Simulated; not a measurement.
# Second-order optical response of MoS2

Aim: the second-order susceptibility of MoS2, which has no centre of inversion.

Main program and level: unnamed code; DFT, PBE, plane-wave PAW, default files, scalar-relativistic, independent-particle optical response without local fields.

This is a report of a sequence of runs, with most program output left out.

## Step 1: Set-up

The cell holds 3 atoms: 1 Mo and 2 S. Its edges and angles: a = 3.160 Å, b = 3.160 Å, c = 29.962 Å, α = 90.0°, β = 90.0°, γ = 60.0°. It derives from MoS2. One layer cut from layered MoS2. Vacuum lies along c. The height across the vacuum is the one that the program set for its solve, not the one typed.

## Step 2: Relaxation

The structure was built or cut out here, so it is relaxed before any spectrum is computed.

This step: DFT, PBE, plane-wave PAW, default files, scalar-relativistic, relaxation.

Contents of input.yaml:

```yaml
crystal:
  lattice:
    - [3.16, 0.0, 0.0]
    - [1.58, 2.73664028, 0.0]
    - [0.0, 0.0, 19.08115]
  atoms:
    - { symbol: Mo, position: [0.66666667, 0.66666667, 0.50016115] }
    - { symbol: S, position: [0.0, 0.0, 0.41926194] }
    - { symbol: S, position: [0.0, 0.0, 0.58073806] }
  periodic: [true, true, false]
kpoints:
  mp_grid: { grid: [8, 8, 1] }
scf:
  occupations: { method: fermi_dirac, width: 0.05 }
hamiltonian:
  xc: pbe
  pseudopotentials: { kind: paw }
output:
  forces: true
  stress: true
relax:
  f_tol: 0.02
  max_steps: 50
  cell: {}
```

Command:

```console
$ dft run input.yaml --threads 4 --pin off --max-ram 8192MiB --backend cpu --events-out ev --progress --plain --runs-dir out
```

The job ended after 4.5 s (4 threads of Intel Xeon Platinum 8488C (Sapphire Rapids), shared host; peak memory 0.64 GiB).

With the open boundary the program solves in a cell lengthened to 30.0 Å along the normal; volumes below are of that cell.

Relaxation path:

```csv
step,energy less that of the first step (eV),largest force component (eV/Å),volume (Å³)
1,0.0000,0.6409,259.11
2,-0.0215,0.1581,261.96
3,-0.0231,0.0136,263.81
4,-0.0233,0.0010,263.18
5*,-0.0234,0.0011,263.18
```

Relaxation steps marked * repeat the geometry before them on a plane-wave basis chosen anew for their cell, so energy and pressure can jump there.

The run keeps the 6 symmetry operations that it works with, so distortions that break them were not tested.

```csv
cell as run,before,after,change
a (Å),3.160,3.185,+0.8 %
b (Å),3.160,3.185,+0.8 %
```

The atoms that moved most (Å, along periodic axes as changes of fractional coordinates times the final cell, across vacuum about the mean position):

```csv
atom,dx,dy,dz,length
S3,0.000,0.000,0.023,0.023
S2,0.000,0.000,-0.021,0.021
```

The relaxed structure:

```xyz
3
Lattice="3.1847 0.0000 0.0000 1.5924 2.7581 0.0000 0.0000 0.0000 29.9623" Properties=species:S:1:pos:R:3
Mo    3.1847    1.8387    9.5416
S     0.0000    0.0000    7.9789
S     0.0000    0.0000   11.1043
```

The relaxation ends with a largest force component of 0.0011 eV/Å.

## Step 3: Ground state and bands

The self-consistent density comes first; it also tells whether there is a gap, which decides the occupations and the need for a Drude term.

This step: DFT, PBE, plane-wave PAW, default files, scalar-relativistic, ground state.

Contents of input.yaml:

```yaml
crystal:
  lattice:
    - [3.1847409904, 0.0, 0.0]
    - [1.5923704952, 2.7580666022, 0.0]
    - [0.0, 0.0, 18.13]
  atoms:
    - { symbol: Mo, position: [0.6666666667, 0.6666666667, 0.4999990922] }
    - { symbol: S, position: [0.0, 0.0, 0.4138043917] }
    - { symbol: S, position: [0.0, 0.0, 0.5861956083] }
kpoints:
  mp_grid: { grid: [8, 8, 1] }
  band_path:
    path:
      - [0.0, 0.0, 0.0]
      - [0.0, -0.5, 0.0]
      - [0.33333333, -0.33333333, 0.0]
      - [0.0, 0.0, 0.0]
    npoints: 20
scf:
  occupations: { method: fermi_dirac, width: 0.05 }
  n_extra_bands: 7
hamiltonian:
  xc: pbe
  pseudopotentials: { kind: paw }
output:
  forces: true
  stress: true
  populations: true
  write_bands: true
  write_density: true
  write_potential: true
  elf: true
  volumetric_format: npy
```

The job ended after 1.9 s (4 threads; peak memory 0.59 GiB; 7 s of CPU time).

Read-outs, printed or worked out from the files:

| Item | Value |
| --- | --- |
| free energy | -6762.8158 eV |
| Fermi energy | 0.3867 eV |
| gap by band count | 1.835 eV |
| electrons | 26 |
| symmetry operations | 12 |
| gap on the path | 1.656 eV |
| least direct gap on the path | 1.675 eV |

There is a gap, 1.66 eV on the path.

## Step 4: Spectrum

With the density converged, the vertical transitions are summed over the zone.

This step: DFT, PBE, plane-wave PAW, default files, scalar-relativistic, independent-particle optical response without local fields.

input.yaml, the sections that differ from step 3:

```yaml
kpoints:
  mp_grid: { grid: [8, 8, 1] }
scf:
  occupations: { method: fixed }
output:
  optics:
    e_range: [0, 15]
    de: 0.05
    sigma: 0.2
    nscf_kmesh: { grid: [21, 21, 1] }
    bands: { spectra_wanted_up_to: 15 }
# crystal, hamiltonian: as in step 3
```

Wall time 14 s (4 threads); peak memory 1 GiB.

Read-outs, printed or worked out from the files:

- static polarisability along x: 7.347 Å
- onset (0.5 % absorbance, or the direct gap if higher): 1.675 eV
- strongest absorbance peak: 2.831 eV
- peak absorbance: 25.59 %
- least direct gap on the mesh: 1.675 eV
- bands summed: 49
- spectra valid up to: 20.20 eV
- program's estimate of the k-sum error in Im epsilon: 0.62 %
- electrons in the f-sum: 19.78

The absorbance of the free sheet, E ∥ x or y has structure finer than the step of the table below, so its rows give means over 0.5 eV, whole bins alone (the curve runs from 0 to 15 eV). Peaks (eV: height): 2.85: 25.5, 4.35: 17.6, 10.75: 17.6.

The absorbance of the free sheet, E ∥ x or y by photon energy; means over each step:

```csv
photon energy (eV),"absorbance of the free sheet, E ∥ x or y (%)"
1.0,4.7e-4
1.5,0.919
2.0,4.44
2.5,13.7
3.0,20.1
3.5,14.7
4.0,15.3
4.5,16.5
5.0,15.2
5.5,13.0
6.0,14.7
6.5,11.4
7.0,8.92
7.5,8.58
8.0,5.05
8.5,4.62
9.0,8.01
9.5,9.25
10.0,11.8
10.5,16.9
11.0,16.0
11.5,12.5
12.0,12.7
12.5,11.1
13.0,10.2
13.5,9.84
14.0,8.94
14.5,7.73
```

## Step 5: Second-order susceptibility

The static χ(2) follows from first-order wave functions by the 2n+1 theorem, local fields included.

This step: DFT, PBE, plane-wave PAW, default files, scalar-relativistic, static second-order response by perturbation theory.

input.yaml, the sections that differ from step 4:

```yaml
crystal:
  lattice:
    - [3.1847409904, 0.0, 0.0]
    - [1.5923704952, 2.7580666022, 0.0]
    - [0.0, 0.0, 18.13]
  atoms:
    - { symbol: Mo, position: [0.6666666667, 0.6666666667, 0.4999990922] }
    - { symbol: S, position: [0.0, 0.0, 0.4138043917] }
    - { symbol: S, position: [0.0, 0.0, 0.5861956083] }
  periodic: [true, true, false]
dielectric:
  raman: true
# kpoints, scf, hamiltonian: as in step 4
# output: removed
```

Elapsed: 4.3 min, on 4 threads; peak memory 2.6 GiB.

Numbers from this step:

| Quantity | Value |
| --- | --- |
| largest chi(2) component at low energy | 10.79 nm pm/V |

Static second-order susceptibility; symmetry ties some of these components together, cell value times cell height. Chi2, by row:

```csv
component,χ(2) (nm·pm/V)
xxy,10.79
yyy,-10.79
```

## Step 6: Summary of results

```json
{
 "gap on the path": "1.66 eV",
 "least direct gap on the path": "1.67 eV",
 "static polarisability along x": "7.35 Å",
 "onset (0.5 % absorbance, or the direct gap if higher)": "1.67 eV",
 "strongest absorbance peak": "2.83 eV",
 "peak absorbance": "25.6 %",
 "largest chi(2) component at low energy (second-order susceptibility)": "10.8 nm pm/V"
}
```

**Reading.** The largest component at low energy is 10.8 nm pm/V. In the base spectrum excitons and phonon-assisted transitions are missing, and so are local fields; PBE gaps are as a rule too small, which pulls the onset down and the polarisability up. In the base run ε includes the program's bounded estimate of what the bands above those summed add. In the base run the cell is 18.1 Å high, and the in-plane polarisability is (ε − 1) times that height over 4π; a run in another cell uses its own height.

[Logs are printed without paths, hosts, clocks, repeated set-up lines and the standing remarks that a program may print on its own settings, such as how far it seeks lower states.]

[Hosts, paths, dates, database ids (printed as entryN), source tags and the programs' standing remarks are cut or masked in the printed files.]
